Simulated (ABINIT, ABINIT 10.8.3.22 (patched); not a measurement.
# How slowly RPA converges: KMgH3 (Pm-3m)

How does the RPA correlation energy of KMgH3 (Pm-3m) approach its basis limit?

Calculated with ABINIT 10.8.3.22 (patched build); LDA and many-body steps on it, plane waves.

### 1. Starting point

It takes space group Pm-3m (No. 221, cubic). The conventional cell has a = 4.025 Å, b = 4.025 Å, c = 4.025 Å, α = 90.00°, β = 90.00°, γ = 90.00°. Nearest to K lie 12 H at 2.85 Å. Nearest to Mg lie 6 H at 2.01 Å. Nearest to H lie 2 Mg at 2.01 Å and 8 H at 2.85 Å and 4 K at 2.85 Å. Farther neighbours are not listed.

The cell and positions come from the Crystallography Open Database and are kept as given unless a step says otherwise.

### 2. Empty states on the mesh, 2×2×2 mesh, 225 bands

This step: ABINIT 10.8.3.22 (patched build); DFT, LDA, plane waves, norm-conserving pseudopotentials.

The sums over transitions need many empty states on a uniform mesh; this step solves for them.

run.abi

```
acell 3*1.0 Angstrom
rprim 
  4.025000000000 0.000000000000 0.000000000000
  0.000000000000 4.025000000000 0.000000000000
  0.000000000000 0.000000000000 4.025000000000
ntypat 3
znucl 19 12 1
natom 5
typat 1 2 3 3 3
xred 
  0.000000000000 0.000000000000 0.000000000000
  0.500000000000 0.500000000000 0.500000000000
  0.000000000000 0.500000000000 0.500000000000
  0.500000000000 0.000000000000 0.500000000000
  0.500000000000 0.500000000000 0.000000000000
pp_dirpath "pseudos"
pseudos "K.upf, Mg.upf, H.upf"
ecut 38
ngkpt 2 2 2
nshiftk 1
shiftk 0 0 0
kptopt 1
chksymbreak 0
iscf -2
irdden 1
istwfk *1
nband 225
nbdbuf 20
tolwfr 1e-09
nstep 60
prtvol 0
indata_prefix "in"
outdata_prefix "out"
tmpdata_prefix "tmp"
```

On the command line:

```
> abinit run.abi > log
```

Numbers of over 12 decimals in the logs are rounded to 6 here.

What it wrote:

```text
.Version 10.8.3.22 of ABINIT. v10.8.2 released Aug 2026.

 Symmetries : space group Pm -3 m (#221); Bravais cP (primitive cubic)
[... echo of the input left out ...]
== DATASET  1 ==================================================================
-   mpi_nproc: 1, omp_nthreads: -1 (-1 if OMP is not activated)

--- !DatasetInfo
iteration_state: {dtset: 1, }
dimensions: {natom: 5, nkpt: 4, mband: 225, nsppol: 1, nspinor: 1, nspden: 1, mpw: 4950, }
cutoff_energies: {ecut:  38.0, pawecutdg:  -1.0, }
electrons: {nelect:   2.20000000E+01, charge:   0.00000000E+00, occopt:   1.00000000E+00, tsmear:   1.00000000E-02, }

 Real(R)+Recip(G) space primitive vectors, cartesian coordinates (Bohr,Bohr^-1):
 R(1)=  7.6061477  0.0000000  0.0000000  G(1)=  0.1314726  0.0000000  0.0000000
 R(2)=  0.0000000  7.6061477  0.0000000  G(2)=  0.0000000  0.1314726  0.0000000
 R(3)=  0.0000000  0.0000000  7.6061477  G(3)=  0.0000000  0.0000000  0.1314726
 Unit cell volume ucvol=  4.4004213E+02 bohr^3
 Angles (23,13,12)=  9.00000000E+01  9.00000000E+01  9.00000000E+01 degrees

 getcut: wavevector=  0.0000  0.0000  0.0000  ngfft=  45  45  45
         ecut(hartree)=     38.000   => boxcut(ratio)=   2.08464

--- Pseudopotential description ------------------------------------------------
- K Generated using ONCVPSP code by D. R. Hamann
- 19.00000   9.00000  180309                  znucl, zion, pspdat
12 -1012 2 -1 2170                            pspcod,pspxc,lmax,lloc,mmax
     nproj     2     2     2
  pspatm : epsatm=    8.21740868
         --- l  ekb(1:nproj) -->
             0   10.940065    0.829722
             1    4.437415    0.568178
             2   -3.386874   -1.066382
 pspatm: atomic psp has been read  and splines computed

- Mg Generated using ONCVPSP code by D. R. Hamann
- 12.00000  10.00000  180309                  znucl, zion, pspdat
12 -1012 1 -1 1510                            pspcod,pspxc,lmax,lloc,mmax
     nproj     2     2     0
  pspatm : epsatm=    9.23542517
         --- l  ekb(1:nproj) -->
[...]
pspatm: atomic psp has been read  and splines computed

- H Generated using ONCVPSP code by D. R. Hamann
-  1.00000   1.00000  180309                  znucl, zion, pspdat
12 -1012 1 -1 1180                            pspcod,pspxc,lmax,lloc,mmax
     nproj     2     1     0
  pspatm : epsatm=    0.35439867
         --- l  ekb(1:nproj) -->
[...]
1   -0.275071
 pspatm: atomic psp has been read  and splines computed

--------------------------------------------------------------------------------

================================================================================
 prteigrs : about to open file out_EIG
 Non-SCF case, kpt    1 (  0.00000  0.00000  0.00000), residuals and eigenvalues=
  6.26E-10  3.51E-10  3.44E-10  2.31E-10  1.98E-10  2.32E-10  3.08E-10  9.77E-10
  1.19E-10  7.97E-11  3.40E-10  7.28E-11  8.21E-11  1.17E-10  2.64E-10  3.58E-10
  1.52E-10  2.54E-10  3.70E-10  8.65E-11  3.02E-11  7.02E-11  5.32E-10  3.29E-10
[...]
9.70E-05
 -2.6408E+00 -1.4436E+00 -1.4436E+00 -1.4436E+00 -9.8901E-01 -3.8838E-01
 -3.8838E-01 -3.8838E-01 -1.3851E-01  5.0327E-02  5.0327E-02  2.7012E-01
  2.7012E-01  2.7012E-01  3.5639E-01  3.5639E-01  3.8910E-01  3.8910E-01
[...]
4.2884E+00  4.3067E+00  4.3067E+00  4.3067E+00  4.3498E+00  4.3740E+00
  4.3920E+00  4.3920E+00  4.3920E+00  4.4146E+00  4.4147E+00  4.4584E+00
[...]
prteigrs : prtvol=0 or 1, do not print more k-points.

--- !ResultsGS
iteration_state: {dtset: 1, }
comment   : Summary of ground state results
lattice_vectors:
- [  7.6061477,   0.0000000,   0.0000000, ]
- [  0.0000000,   7.6061477,   0.0000000, ]
- [  0.0000000,   0.0000000,   7.6061477, ]
lattice_lengths: [   7.60615,    7.60615,    7.60615, ]
lattice_angles: [ 90.000,  90.000,  90.000, ] # degrees, (23, 13, 12)
lattice_volume:   4.4004213E+02
convergence: {deltae:  0.000E+00, res2:  0.000E+00, residm:  9.908E-10, diffor:  0.000E+00, }
etotal    :  -9.09794901E+01
entropy   :   0.00000000E+00
fermie    :   6.84931933E-02
cartesian_stress_tensor: null
pressure_GPa: null
xred      :
- [  0.0000E+00,   0.0000E+00,   0.0000E+00,  K]
- [  5.0000E-01,   5.0000E-01,   5.0000E-01, Mg]
- [  0.0000E+00,   5.0000E-01,   5.0000E-01,  H]
- [  5.0000E-01,   0.0000E+00,   5.0000E-01,  H]
- [  5.0000E-01,   5.0000E-01,   0.0000E+00,  H]
cartesian_forces: null
force_length_stats: {min: null, max: null, mean: null, }

 Integrated electronic density in atomic spheres:
 ------------------------------------------------
 Atom  Sphere_radius  Integrated_density
[...]
================================================================================

 ----iterations are completed or convergence reached----

 Mean square residual over all n,k,spin=   30.883E-11; max=  99.075E-11
 reduced coordinates (array xred) for    5 atoms
[...]
0.500000000000      0.000000000000      0.500000000000
       0.500000000000      0.500000000000      0.000000000000

 cartesian coordinates (angstrom) at end:
    1      0.000000     0.000000     0.000000
    2      2.012500     2.012500     2.012500
    3      0.000000     2.012500     2.012500
    4      2.012500     0.000000     2.012500
    5      2.012500     2.012500     0.000000
 length scales=  1.889726125908  1.889726125908  1.889726125908 bohr
              =  1.000000000000  1.000000000000  1.000000000000 angstroms
 prteigrs : about to open file out_EIG
 Eigenvalues (hartree) for nkpt=   4  k points:
 kpt#   1, nband=225, wtk=  0.12500, kpt=  0.0000  0.0000  0.0000 (reduced coord)
[...]
4.27344    4.27344    4.28838    4.30674    4.30674    4.30674    4.34976    4.37401
   4.39200    4.39200    4.39203    4.41463    4.41467    4.45844    4.45886    4.46369
   4.46821
 prteigrs : prtvol=0 or 1, do not print more k-points.

== END DATASET(S) ==============================================================
================================================================================

 -outvars: echo values of variables after computation  --------
            nband         225
             nkpt           4
          spgroup         221
 [... the other variables as echoed above ...]

 Calculation completed.
```

Wall time 2.9 min (1 MPI rank of Arm Neoverse V1, shared host); peak memory 0.16 GiB.

Numbers from this step:

```
gap                                                           : 2.048 eV
k of the valence top                                          : 0.5, 0, 0
k of the conduction bottom                                    : 0.5, 0.5, 0.5
least direct gap                                              : 4.216 eV
k points computed                                             : 4
lowest point of the top converged band, above the valence top : 111.7787 eV
```

On this mesh the gap is 2.048 eV.

The density comes from a self-consistent run that is not shown.

### 3. RPA energy: 2×2×2 mesh, 42 bands, screening to 43.5 eV

The RPA dielectric matrix is built and inverted for each q.

This step: RPA screening on LDA, plane waves, norm-conserving pseudopotentials.

Edit run.abi of step 2 so:

```diff
@@ -23,10 +23,15 @@
 chksymbreak 0
-iscf -2
-irdden 1
 istwfk *1
-nband 225
-nbdbuf 20
-tolwfr 1e-09
-nstep 60
-prtvol 0
+occopt 1
+irdwfk 1
+optdriver 3
+nband 42
+ecuteps 1.6
+inclvkb 2
+awtr 1
+symchi 1
+gwcalctyp 1
+nfreqre 0
+nfreqim 8
+gwrpacorr 1
 indata_prefix "in"
```

On the command line:

```
> abinit run.abi > log
```

What it wrote:

```text
.Version 10.8.3.22 of ABINIT. v10.8.2 released Aug 2026.

 Symmetries : space group Pm -3 m (#221); Bravais cP (primitive cubic)
[... echo of the input left out ...]
== DATASET  1 ==================================================================
-   mpi_nproc: 1, omp_nthreads: -1 (-1 if OMP is not activated)

--- !DatasetInfo
iteration_state: {dtset: 1, }
dimensions: {natom: 5, nkpt: 4, mband: 42, nsppol: 1, nspinor: 1, nspden: 1, mpw: 4950, }
cutoff_energies: {ecut:  38.0, pawecutdg:  -1.0, }
electrons: {nelect:   2.20000000E+01, charge:   0.00000000E+00, occopt:   1.00000000E+00, tsmear:   1.00000000E-02, }

 SCREENING: Calculation of the susceptibility and dielectric matrices

 Based on a program developped by R.W. Godby, V. Olevano, G. Onida, and L. Reining.
 Incorporated in ABINIT by V. Olevano, G.-M. Rignanese, and M. Torrent.
.Using double precision arithmetic ; gwpc =  8

[... cell and pseudopotentials left out ...]
--------------------------------------------------------------------------------

 ==== K-mesh for the wavefunctions ====
 Number of points in the irreducible wedge :     4
[... list of points left out ...]
 Together with 48 symmetry operations and time-reversal symmetry
 yields     8 points in the full Brillouin Zone.

 ==== Q-mesh for the screening function ====
 Number of points in the irreducible wedge :     4
[... list of points left out ...]
 Together with 48 symmetry operations and time-reversal symmetry
 yields     8 points in the full Brillouin Zone.

 setmesh: FFT mesh size selected  =    25x   25x   25
          total number of points  =        15625

 vcoul_init : cutoff-mode = AUXILIARY_FUNCTION
 q-points for optical limit:   1
     1)      0.000010    0.000020    0.000030

- screening: taking advantage of time-reversal symmetry
- Maximum band index for partially occupied states nbvw = 11
- Remaining bands to be divided among processors   nbcw = 31
- Number of bands treated by each node ~31

 Number of electrons calculated from density =   22.0000; Expected =   22.0000
 average of density, n =  0.049995
 r_s =    1.6839
 omega_plasma =   21.5685 [eV]

 calculating chi0 at frequencies [eV] :
  1    0.000000E+00    0.000000E+00
  2    0.000000E+00    1.343289E+03
  3    0.000000E+00    2.404413E+02
[...]
8    0.000000E+00    3.079585E+00
  9    0.000000E+00    5.512287E-01

--------------------------------------------------------------------------------
  q-point number  1        q = ( 0.000000, 0.000000, 0.000000) [r.l.u.]
--------------------------------------------------------------------------------
[... chi0 elements left out ...]
  [... further frequencies ...]

 For q-point:  0.000010 0.000020 0.000030
  dielectric constant =   4.3795
  dielectric constant without local fields =   4.9122

  Average fulfillment of the sum rule on Im[epsilon] for q-point    1 :     41.85  [%]
[... wings left out ...]
  q-point number  2        q = ( 0.500000, 0.000000, 0.000000) [r.l.u.]
--------------------------------------------------------------------------------
[... chi0 elements left out ...]
  [... further frequencies ...]

  Average fulfillment of the sum rule on Im[epsilon] for q-point    2 :     49.59  [%]

 [... 2 further q-points ...]
```

Elapsed: 6 s, on 1 MPI rank; peak memory 0.16 GiB.

This step gave:

```
ε∞ with local fields, on this mesh, along the program's q direction : 4.380
the same without local fields                                       : 4.912
plasma frequency                                                    : 21.57 eV
plane waves in the screening matrix                                 : 33
RPA correlation energy                                              : -6.428 eV
```

Local fields lower ε∞ by 11 %. On a Γ-centred mesh this coarse the value itself is usually too large, while a short band sum pulls it down.

### 4. RPA energy: 2×2×2 mesh, 79 bands, screening to 70.7 eV

Edit run.abi of step 3 so:

```diff
@@ -27,4 +27,4 @@
 optdriver 3
-nband 42
-ecuteps 1.6
+nband 79
+ecuteps 2.6
 inclvkb 2
```

On the command line:

```
> abinit run.abi > log
```

What it wrote:

```text
.Version 10.8.3.22 of ABINIT. v10.8.2 released Aug 2026.

 Symmetries : space group Pm -3 m (#221); Bravais cP (primitive cubic)
[... echo of the input left out ...]
== DATASET  1 ==================================================================
-   mpi_nproc: 1, omp_nthreads: -1 (-1 if OMP is not activated)

--- !DatasetInfo
iteration_state: {dtset: 1, }
dimensions: {natom: 5, nkpt: 4, mband: 79, nsppol: 1, nspinor: 1, nspden: 1, mpw: 4950, }
cutoff_energies: {ecut:  38.0, pawecutdg:  -1.0, }
electrons: {nelect:   2.20000000E+01, charge:   0.00000000E+00, occopt:   1.00000000E+00, tsmear:   1.00000000E-02, }

 SCREENING: Calculation of the susceptibility and dielectric matrices

 Based on a program developped by R.W. Godby, V. Olevano, G. Onida, and L. Reining.
 Incorporated in ABINIT by V. Olevano, G.-M. Rignanese, and M. Torrent.
.Using double precision arithmetic ; gwpc =  8

[... cell and pseudopotentials left out ...]
--------------------------------------------------------------------------------

 ==== K-mesh for the wavefunctions ====
 Number of points in the irreducible wedge :     4
[...]
- Number of bands treated by each node ~68

 Number of electrons calculated from density =   22.0000; Expected =   22.0000
 average of density, n =  0.049995
 r_s =    1.6839
 omega_plasma =   21.5685 [eV]

 calculating chi0 at frequencies [eV] :
  1    0.000000E+00    0.000000E+00
  2    0.000000E+00    1.343289E+03
  3    0.000000E+00    2.404413E+02
[...]
8    0.000000E+00    3.079585E+00
  9    0.000000E+00    5.512287E-01

--------------------------------------------------------------------------------
  q-point number  1        q = ( 0.000000, 0.000000, 0.000000) [r.l.u.]
--------------------------------------------------------------------------------
[... chi0 elements left out ...]
  [... further frequencies ...]

 For q-point:  0.000010 0.000020 0.000030
  dielectric constant =   4.4011
  dielectric constant without local fields =   4.9209

  Average fulfillment of the sum rule on Im[epsilon] for q-point    1 :     56.18  [%]
[... wings left out ...]
  q-point number  2        q = ( 0.500000, 0.000000, 0.000000) [r.l.u.]
--------------------------------------------------------------------------------
[... chi0 elements left out ...]
  [... further frequencies ...]

  Average fulfillment of the sum rule on Im[epsilon] for q-point    2 :     60.91  [%]

 [... 2 further q-points ...]
```

Wall time 11 s (1 MPI rank); peak memory 0.19 GiB.

Numbers from this step:

| Item | Value |
| --- | --- |
| ε∞ with local fields, on this mesh, along the program's q direction | 4.401 |
| the same without local fields | 4.921 |
| plasma frequency | 21.57 eV |
| plane waves in the screening matrix | 81 |
| RPA correlation energy | -10.72 eV |

(Part 1 of 2 ends here.)

[Paths, hosts, dates, memory and timing lines, banners, echoed tables and standing remarks are left out of the program output.]

[Logs are printed without paths, hosts, clocks, repeated set-up lines and the standing remarks that a program may print on its own settings, such as how far it seeks lower states.]

[Runs of the session that timed out or met a known fault of the program may be left out.]

[Hosts, paths, dates, database ids (printed as entryN), source tags and the programs' standing remarks are cut or masked in the printed files.]

[G0W0 gaps are taken among the corrected bands and points alone; a level outside them can change the order at an edge.]

[Where the unnamed code stands beside ABINIT at settings called matched, ABINIT's density can come from a denser mesh and the files from another edition; pairs whose starting gaps differed by over 0.03 eV were left out, so agreement reads better than it is.]
